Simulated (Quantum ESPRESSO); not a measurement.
## NdAl3Cu: parallel moments in the primitive cell

Wanted: the size of the moments of NdAl3Cu in the parallel state.

Main program and level: Quantum ESPRESSO 7.5; PBE with U = 6 eV on Nd f (atomic projectors); plane waves with SSSP 1.3 efficiency PBE potentials, no spin-orbit coupling.

### Step 1. Set-up

Symmetry: I4mm, No. 107, tetragonal system. The conventional cell has a = 4.215 Å, b = 4.215 Å, c = 10.607 Å, α = 90.00°, β = 90.00°, γ = 90.00°. Nearest to Nd lie 12 Al at 3.14 to 3.39 Å and 4 Cu at 3.30 Å. Nearest to Al lie 1 Cu at 2.38 Å and 4 Al at 2.70 Å and 4 Nd at 3.14 Å. Al has 2 Cu at 2.44 Å and 6 Al at 2.70 to 2.98 Å and 4 Nd at 3.38 to 3.39 Å nearest. Nearest to Cu lie 5 Al at 2.38 to 2.44 Å and 4 Nd at 3.30 Å. Farther neighbours are not listed.

Coordinates:

```cif
data_structure
_symmetry_space_group_name_H-M 'P 1'
_symmetry_Int_Tables_number 1
_cell_length_a 6.0835
_cell_length_b 6.0835
_cell_length_c 6.0835
_cell_angle_alpha 139.466
_cell_angle_beta 139.466
_cell_angle_gamma 58.664
_cell_volume 94.20
loop_
_atom_site_label
_atom_site_type_symbol
_atom_site_fract_x
_atom_site_fract_y
_atom_site_fract_z
_atom_site_occupancy
Nd1 Nd 0.00032 0.00032 0.00000 1
Al2 Al 0.40848 0.40848 0.00000 1
Al3 Al 0.24977 0.74977 0.50000 1
Al4 Al 0.74977 0.24977 0.50000 1
Cu5 Cu 0.63307 0.63307 0.00000 1
```

The cell comes from Materials Project 2023-11-01, a database of computed structures, and need not be the stable phase.

### Step 2. Run 1, typed as ferro +

The signs are those of the starting moments on the seeded atoms, the atoms that are given a moment.

Input file pw.in:

```
&CONTROL
  calculation = 'scf'
  prefix = 'pwscf'
  outdir = './tmp'
  pseudo_dir = './pseudo'
  disk_io = 'nowf'
  tprnfor = .true.
  tstress = .true.
/
&SYSTEM
  ibrav = 0
  celldm(1) = 8
  nat = 5
  ntyp = 3
  ecutwfc = 55
  ecutrho = 440
  nbnd = 27
  occupations = 'smearing'
  smearing = 'fd'
  degauss = 0.00367493
  nspin = 2
  starting_magnetization(1) = 0.2143
  starting_magnetization(2) = 0
  starting_magnetization(3) = 0
/
&ELECTRONS
  conv_thr = 1d-08
  electron_maxstep = 150
  mixing_beta = 0.3
/
ATOMIC_SPECIES
Nd    144.2420 Nd.paw.z_14.atompaw.wentzcovitch.v1.2.upf
Al     26.9815 Al.pbe-n-kjpaw_psl.1.0.0.UPF
Cu     63.5460 Cu.paw.z_11.ld1.psl.v1.0.0-low.upf
CELL_PARAMETERS alat
  -0.4977696947692    0.4977696947692    1.2527809826102
   0.4977696947692   -0.4977696947692    1.2527809826102
   0.4977696947692    0.4977696947692   -1.2527809826102
ATOMIC_POSITIONS crystal
Nd      0.0003202000    0.0003202000    0.0000000000
Al      0.4084780800    0.4084780800    0.0000000000
Al      0.2497676400    0.7497676400    0.5000000000
Al      0.7497676400    0.2497676400    0.5000000000
Cu      0.6330654300    0.6330654300    0.0000000000
K_POINTS automatic
10 10 10 0 0 0
HUBBARD {atomic}
U Nd-4f 6.0000
```

On the command line:

```console
$ OMP_NUM_THREADS=1 mpirun -n 4 pw.x -nk 4 -in pw.in > pw.out
```

Output:

```text
Program PWSCF v.7.5 starts

     file Nd.paw.z_14.atompaw.wentzcovitch.v1.2.upf: wavefunction(s)  6S 0P 5D 0D 0F renormalized
     file Al.pbe-n-kjpaw_psl.1.0.0.UPF: wavefunction(s)  3S 3P renormalized
     file Cu.paw.z_11.ld1.psl.v1.0.0-low.upf: wavefunction(s)  4S 3D renormalized
     Message from routine setup:
     using ibrav=0 with symmetry is DISCOURAGED, use correct ibrav instead

     K-points division:     npool     =       4
     Subspace diagonalization in iterative solution of the eigenvalue problem:

     G-vector sticks info
     --------------------
     sticks:   dense  smooth     PW     G-vecs:    dense   smooth      PW
     Sum        3955    1981    661                99215    35055    6763

     Using Slab Decomposition

     bravais-lattice index     =            0
     lattice parameter (alat)  =       8.0000  a.u.
     unit-cell volume          =     635.7143 (a.u.)^3
     number of atoms/cell      =            5
     number of atomic types    =            3
     number of electrons       =        34.00
     number of Kohn-Sham states=           27
     kinetic-energy cutoff     =      55.0000  Ry
     charge density cutoff     =     440.0000  Ry
     scf convergence threshold =      1.0E-08
     mixing beta               =       0.3000
     number of iterations used =            8  plain     mixing
     Exchange-correlation= SLA  PW   PBX  PBC
                           (   1   4   3   4   0   0   0)
     Hubbard projectors: atomic
     Hubbard parameters of DFT+U (Dudarev formulation) in eV:
     U(Nd-4f) =  6.0000

     Internal variables: lda_plus_u =T, lda_plus_u_kind = 0

     Internal variables: orbital_resolved =F, hub_pot_fix =F, apply_U = F

     celldm(1)=   8.000000  celldm(2)=   0.000000  celldm(3)=   0.000000
     celldm(4)=   0.000000  celldm(5)=   0.000000  celldm(6)=   0.000000

     crystal axes: (cart. coord. in units of alat)
               a(1) = (  -0.497770   0.497770   1.252781 )
               a(2) = (   0.497770  -0.497770   1.252781 )
               a(3) = (   0.497770   0.497770  -1.252781 )

     reciprocal axes: (cart. coord. in units 2 pi/alat)
               b(1) = (  0.000000  1.004481  0.399112 )
               b(2) = (  1.004481  0.000000  0.399112 )
               b(3) = (  1.004481  1.004481  0.000000 )

     PseudoPot. # 1 for Nd read from file:
     Nd.paw.z_14.atompaw.wentzcovitch.v1.2.upf
     Pseudo is Projector augmented-wave + core cor, Zval = 14.0
     Generated using ATOMPAW code
     Shape of augmentation charge: BESSEL
     Using radial grid of 1105 points,  8 beta functions with:
                l(1) =   0
                l(2) =   0
                l(3) =   1
                l(4) =   1
                l(5) =   2
                l(6) =   2
                l(7) =   3
                l(8) =   3
     Q(r) pseudized with 0 coefficients

     PseudoPot. # 2 for Al read from file:
     Al.pbe-n-kjpaw_psl.1.0.0.UPF
     Pseudo is Projector augmented-wave + core cor, Zval =  3.0
     Generated using "atomic" code by A. Dal Corso  v.5.1
     Shape of augmentation charge: PSQ
     Using radial grid of 1135 points,  6 beta functions with:
                l(1) =   0
                l(2) =   0
                l(3) =   1
                l(4) =   1
                l(5) =   2
                l(6) =   2
     Q(r) pseudized with 0 coefficients

     PseudoPot. # 3 for Cu read from file:
     Cu.paw.z_11.ld1.psl.v1.0.0-low.upf
     Pseudo is Projector augmented-wave + core cor, Zval = 11.0
     Generated using &quot;atomic&quot; code by A. Dal Corso  v.6.3MaX
     Shape of augmentation charge: PSQ
     Using radial grid of 1199 points,  6 beta functions with:
                l(1) =   0
                l(2) =   0
                l(3) =   1
                l(4) =   1
                l(5) =   2
                l(6) =   2
     Q(r) pseudized with 0 coefficients

     atomic species   valence    mass     pseudopotential
     Nd               14.00   144.24200     Nd( 1.00)
     Al                3.00    26.98150     Al( 1.00)
     Cu               11.00    63.54600     Cu( 1.00)

     Starting magnetic structure
     atomic species   magnetization
     Nd              0.214
     Al              0.000
     Cu              0.000

      8 Sym. Ops. (no inversion) found

   Cartesian axes

     site n.     atom                  positions (alat units)
         1        Nd     tau(   1) = (  -0.0000000  -0.0000000   0.0008023  )
         2        Al     tau(   2) = (   0.0000000   0.0000000   1.0234671  )
         3        Al     tau(   3) = (   0.4977697   0.0000000   0.6258083  )
         4        Al     tau(   4) = (   0.0000000   0.4977697   0.6258083  )
         5        Cu     tau(   5) = (   0.0000000   0.0000000   1.5861847  )

     number of k points=   102  Fermi-Dirac smearing, width (Ry)=  0.0037

     Number of k-points >= 100: set verbosity='high' to print them.

     Dense  grid:    99215 G-vectors     FFT dimensions: (  80,  80,  80)

     Smooth grid:    35055 G-vectors     FFT dimensions: (  60,  60,  60)

     Generating pointlists ...
     new r_m :   0.3055 (alat units)  2.4440 (a.u.) for type    1
     new r_m :   0.2321 (alat units)  1.8570 (a.u.) for type    2
     new r_m :   0.2321 (alat units)  1.8570 (a.u.) for type    3

     Initial potential from superposition of free atoms

     starting charge      33.9867, renormalised to      34.0000

     STARTING HUBBARD OCCUPATIONS:

     =================== HUBBARD OCCUPATIONS ===================
     ------------------------ ATOM    1 ------------------------
     Tr[ns(  1)] (up, down, total) =   3.00000  0.00000  3.00000
     Atomic magnetic moment for atom   1 =   3.00000
     [... lines left out ...]
     Number of occupied Hubbard levels =    3.0000

     Atomic wfc used for Hubbard projectors are NOT orthogonalized

     Starting wfcs are   53 randomized atomic wfcs
     Checking if some PAW data can be deallocated...

     Self-consistent Calculation

     iteration #  1     ecut=    55.00 Ry     beta= 0.30
     Davidson diagonalization with overlap
     ethr =  1.00E-02,  avg # of iterations =  2.2

     =================== HUBBARD OCCUPATIONS ===================
     ------------------------ ATOM    1 ------------------------
     Tr[ns(  1)] (up, down, total) =   3.87497  0.02818  3.90315
     Atomic magnetic moment for atom   1 =   3.84679
     [... lines left out ...]
     Number of occupied Hubbard levels =    3.9031

     total energy              =    -868.48906421 Ry
     estimated scf accuracy    <       0.69529090 Ry

     total magnetization       =     4.05 Bohr mag/cell
     absolute magnetization    =     4.18 Bohr mag/cell

     iteration #  2     ecut=    55.00 Ry     beta= 0.30
     Davidson diagonalization with overlap
     ethr =  2.04E-03,  avg # of iterations =  4.7

     total energy              =    -868.63130212 Ry
     estimated scf accuracy    <       2.71050151 Ry

     total magnetization       =     1.99 Bohr mag/cell
     absolute magnetization    =     2.05 Bohr mag/cell

     iteration #  3     ecut=    55.00 Ry     beta= 0.30
     Davidson diagonalization with overlap
     ethr =  2.04E-03,  avg # of iterations =  1.6

     total energy              =    -868.83316469 Ry
     estimated scf accuracy    <       0.27379227 Ry

     total magnetization       =     3.44 Bohr mag/cell
     absolute magnetization    =     3.54 Bohr mag/cell

     [... further iterations left out ...]

     iteration # 19     ecut=    55.00 Ry     beta= 0.30
     Davidson diagonalization with overlap
     ethr =  1.04E-09,  avg # of iterations =  4.6

     total energy              =    -869.11058467 Ry
     estimated scf accuracy    <       0.00000009 Ry

     total magnetization       =     3.09 Bohr mag/cell
     absolute magnetization    =     3.20 Bohr mag/cell

     iteration # 20     ecut=    55.00 Ry     beta= 0.30
     Davidson diagonalization with overlap
     ethr =  2.74E-10,  avg # of iterations =  3.8

     total energy              =    -869.11058482 Ry
     estimated scf accuracy    <       0.00000001 Ry

     total magnetization       =     3.09 Bohr mag/cell
     absolute magnetization    =     3.20 Bohr mag/cell

     iteration # 21     ecut=    55.00 Ry     beta= 0.30
     Davidson diagonalization with overlap
     ethr =  4.02E-11,  avg # of iterations =  4.9

     total energy              =    -869.11058484 Ry
     estimated scf accuracy    <       0.00000001 Ry

     total magnetization       =     3.09 Bohr mag/cell
     absolute magnetization    =     3.20 Bohr mag/cell

     iteration # 22     ecut=    55.00 Ry     beta= 0.30
     Davidson diagonalization with overlap
     ethr =  4.02E-11,  avg # of iterations =  2.6

     Magnetic moment per site  (integrated on atomic sphere of radius R)
     atom   1 (R=0.306)  charge= 11.5559  magn=  3.0326
     atom   2 (R=0.232)  charge=  1.0277  magn= -0.0066
     atom   3 (R=0.232)  charge=  0.9746  magn= -0.0075
     atom   4 (R=0.232)  charge=  0.9746  magn= -0.0075
     atom   5 (R=0.232)  charge=  9.5228  magn= -0.0035

     End of self-consistent calculation

     =================== HUBBARD OCCUPATIONS ===================
     ------------------------ ATOM    1 ------------------------
     Tr[ns(  1)] (up, down, total) =   3.02481  0.02993  3.05474
     Atomic magnetic moment for atom   1 =   2.99488
     [... lines left out ...]
     Number of occupied Hubbard levels =    3.0547

     Number of k-points >= 100: set verbosity='high' to print the bands.

     the Fermi energy is     9.7729 ev

!    total energy              =    -869.11058486 Ry
     total all-electron energy =     -5304.418696 Ry
     estimated scf accuracy    <          1.7E-09 Ry
     smearing contrib. (-TS)   =      -0.00084454 Ry
     internal energy E=F+TS    =    -869.10974032 Ry

     The total energy is F=E-TS. E is the sum of the following terms:
     one-electron contribution =     -91.99068368 Ry
     hartree contribution      =      76.59232641 Ry
     xc contribution           =     -66.45497038 Ry
     ewald contribution        =    -163.63249769 Ry
     Hubbard energy            =       0.01315887 Ry
     one-center paw contrib.   =    -623.63707385 Ry

     total magnetization       =     3.09 Bohr mag/cell
     absolute magnetization    =     3.20 Bohr mag/cell

     convergence has been achieved in  22 iterations

     Forces acting on atoms (cartesian axes, Ry/au):

     atom    1 type  1   force =    -0.00000000    0.00000000    0.00000653
     atom    2 type  2   force =     0.00000000    0.00000000   -0.00131575
     atom    3 type  2   force =    -0.00000000   -0.00000000    0.00165001
     atom    4 type  2   force =    -0.00000000   -0.00000000    0.00165001
     atom    5 type  3   force =     0.00000000    0.00000000   -0.00199079

     Total force =     0.003338     Total SCF correction =     0.000024

     Computing stress (Cartesian axis) and pressure

          total   stress  (Ry/bohr**3)                   (kbar)     P=       14.22
   0.00009435  -0.00000000   0.00000000           13.88       -0.00        0.00
   0.00000000   0.00009435  -0.00000000            0.00       13.88       -0.00
  -0.00000000   0.00000000   0.00010128           -0.00        0.00       14.90

=------------------------------------------------------------------------------=
   JOB DONE.
=------------------------------------------------------------------------------=
```

It took 9.7 min on 4 MPI ranks of Intel Xeon Platinum 8259CL at 2.50GHz (Skylake/Cascade Lake), shared host; peak memory 2 GiB.

Spin moment in the atom's sphere by atom:

```
atom  spin moment in the atom's sphere (μB)
 Nd1                                   3.03
 Al2                                  -0.01
 Al3                                  -0.01
 Al4                                  -0.01
 Cu5                                   0.00
```

Numbers from this step:

| Property | Result |
| --- | --- |
| smearing term TS | 0.01149 eV |
| pressure | 1.422 GPa |
| magnetization | 3.089 μB |
| absolute magnetization | 3.198 μB |
| final state | ferromagnetic |

[end of part 1 of 2]

[Logs and program files are shortened in this print: banners, set-up blocks, solver, clock and traceback lines can be left out without a mark of their own.]

[Logs are printed without paths, hosts, clocks, repeated set-up lines and the standing remarks that a program may print on its own settings, such as how far it seeks lower states.]

[Hosts, paths, dates, database ids (printed as entryN), source tags and the programs' standing remarks are cut or masked in the printed files.]

[Where a cell is said to come from a database of computed structures, the database is the Materials Project.]
